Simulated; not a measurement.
Co (P6_3/mmc): converging λ and the resistivity. It takes space group P6_3/mmc (No. 194, hexagonal). The conventional cell has a = 2.495 Å, b = 2.495 Å, c = 4.035 Å, α = 90.00°, β = 90.00°, γ = 120.00°. Co has 12 Co at 2.48 to 2.49 Å nearest. The calculation used DFT PBE, scalar-relativistic, plane waves, PAW; PAW set soft_1, with cutoff 420 eV, 24×24×12 k-mesh, Gaussian occupations, smearing width 0.15 eV, collinear spin, 24×24×12 scattering mesh, 6×6×3 q-mesh, PAW set soft 1, starting moments 1.87 1.87 μB in one of its runs. The run is PBE, q 6×6×3, k 24×24×12, scattering 24×24×12 (k mesh 24×24×12) and the coupling constant λ is spin up: 0.0701; spin down: 0.610. The log mean phonon energy ħω_log is spin up: 22.7 meV; spin down: 23.2 meV and the states at the Fermi level are spin up: 0.312 states/eV/spin/cell; spin down: 1.43 states/eV/spin/cell. The resistivity at 300 K is 2.49, 2.49, 3.12 μΩ cm (xx, yy, zz), the Drude plasma energy is spin up: 5.03, 5.03, 4.95 eV (xx, yy, zz); spin down: 3.41, 3.41, 4.66 eV (xx, yy, zz) and the resistivity times mean free path is 7.36, 7.36, 4.76 × 10⁻¹⁶ Ω m² (xx, yy, zz). The Hall coefficient at 300 K is -15, -15, -14 (field along x, y, z) × 10⁻¹¹ m³/C and the change between its two finest scattering meshes is λ 4 %, resistivity at 300 K 4 %. The time of that run is 4.3 min. Over the 9 runs that ended, ρ(300 K) of Co (P6_3/mmc) spans 2.68 to 2.76 μΩ cm and λ 0.503 to 0.525; the run with Gaussian smearing of 0.4 eV lies farthest from the median resistivity of 2.70 (+2 %). The comparison with experiment below shows seven of the runs, the lowest and the highest resistivity among them. The run is spin-polarised, with a total moment of 3.23 μB a cell (absolute 3.56). Spin-disorder or residual scattering, left out here, can add to the phonon part. In the run quoted no mode is imaginary at the wavevectors of the 6×6×3 mesh; wavevectors off that mesh are interpolated. Only scattering by harmonic phonons counts; impurities, grain boundaries, magnons and spin disorder and thermal expansion are left out. The magnetic order is the one started from and need not be the ground state.

```
Co
1.0
     2.49460    0.00000    0.00000
    -1.24730    2.16039    0.00000
     0.00000    0.00000    4.03529
Co
2
Direct
  0.33333 0.66667 0.25000
  0.66667 0.33333 0.75000
```

Ni (Fm-3m): converging λ and the resistivity. It takes space group Fm-3m (No. 225, cubic). The conventional cell has a = 3.518 Å, b = 3.518 Å, c = 3.518 Å, α = 90.00°, β = 90.00°, γ = 90.00°. Nearest to Ni lie 12 Ni at 2.49 Å. The calculation used DFT PBE, scalar-relativistic, plane waves, PAW; PAW set soft_1, with cutoff 420 eV, 20×20×20 k-mesh, Gaussian occupations, smearing width 0.15 eV, collinear spin, 20×20×20 scattering mesh, 4×4×4 q-mesh, PAW set soft 1, starting moments 0.72 μB in one of its runs. The run is PBE, q 4×4×4, k 20×20×20, scattering 20×20×20 (k mesh 20×20×20). The coupling constant λ is spin up: 0.0591; spin down: 0.346, the log mean phonon energy ħω_log is spin up: 22.7 meV; spin down: 22.8 meV and the states at the Fermi level are spin up: 0.170 states/eV/spin/cell; spin down: 1.45 states/eV/spin/cell. The resistivity at 300 K is 2.02 μΩ cm. The Drude plasma energy is spin up: 5.13 eV; spin down: 4.81 eV and the resistivity times mean free path is 4.34 × 10⁻¹⁶ Ω m². The Hall coefficient at 300 K is -10 × 10⁻¹¹ m³/C and the change between its two finest scattering meshes is λ 6 %, resistivity at 300 K 11 %. The time of that run is 57 s. Over the 9 runs that ended, ρ(300 K) of Ni (Fm-3m) spans 1.92 to 2.05 μΩ cm and λ 0.294 to 0.335; the run with q mesh 6×6×6 with k 12×12×12 lies farthest from the median resistivity of 2.01 (-5 %). The comparison with experiment below shows seven of the runs, the lowest and the highest resistivity among them. The run is spin-polarised, with a total moment of 0.64 μB a cell (absolute 0.73). The resistivity is not converged: the component that moves most changes by 11 % between the two finest meshes at 300 K. Spin-disorder or residual scattering, left out here, can add to the phonon part. The Sommerfeld coefficient follows from γ = (π²/3) k_B² N(E_F)(1 + λ) with both spins counted, 5.03 with the factor and 3.82 without (mJ/(mol K²), run with k mesh 20×20×20). In the run quoted no mode is imaginary at the wavevectors of the 4×4×4 mesh; wavevectors off that mesh are interpolated. Only scattering by harmonic phonons counts; impurities, grain boundaries, magnons and spin disorder and thermal expansion are left out. The magnetic order is the one started from and need not be the ground state.

```xyz
1
Lattice="0.0000 1.7592 1.7592 1.7592 0.0000 1.7592 1.7592 1.7592 0.0000" Properties=species:S:1:pos:R:3 pbc="T T T"
Ni    0.0000    0.0000    0.0000
```

Wall times in the study that this comes from, which may hold more runs than are used here (PBE, spin-polarised), all on 1 × NVIDIA GB200 (shared by up to 2 runs) with 16 threads of Arm Neoverse V2, shared host:

| run | formula | atoms | k-mesh | cutoff | q-mesh | dense mesh | runs | wall time |
| --- | --- | --- | --- | --- | --- | --- | --- | --- |
| SCF | Ni | 1 | 8×8×8 | 420 eV | – | – | 1 | 1.6 s |
| cell relaxation | Ni | 1 | 14×14×14 | 420 eV | – | – | 1 | 5.9 s |
| DFPT phonons and electron-phonon coupling | Ni | 1 | 12×12×12 to 20×20×20 | 420 eV to 600 eV | 4×4×4 to 6×6×6 | 16×16×16 to 32×32×32 | 8 | 37 s to 2.7 min each |
| DFPT phonons and electron-phonon coupling (altered settings) | Ni | 1 | 8×8×8 to 16×16×16 | 180 eV to 420 eV | 2×2×2 to 4×4×4 | 12×12×12 to 20×20×20 | 4 | 20 to 47 s each |
| SCF | Co | 2 | 9×9×4 | 420 eV | – | – | 1 | 2.3 s |
| cell relaxation | Co | 2 | 15×15×8 | 420 eV | – | – | 2 | 14 to 18 s each |
| DFPT phonons and electron-phonon coupling | Co | 2 | 12×12×6 to 24×24×12 | 420 eV to 600 eV | 6×6×3 to 9×9×4 | 18×18×8 to 36×36×20 | 8 | 100 s to 7.8 min each |
| DFPT phonons and electron-phonon coupling (altered settings) | Co | 2 | 8×8×4 to 18×18×9 | 420 eV | 2×2×2 to 6×6×3 | 12×12×8 to 24×24×12 | 3 | 46 s to 2.7 min each |

[Logs are printed without paths, hosts, clocks, repeated set-up lines and the standing remarks that a program may print on its own settings, such as how far it seeks lower states.]

[Hosts, paths, dates, database ids (printed as entryN), source tags and the programs' standing remarks are cut or masked in the printed files.]
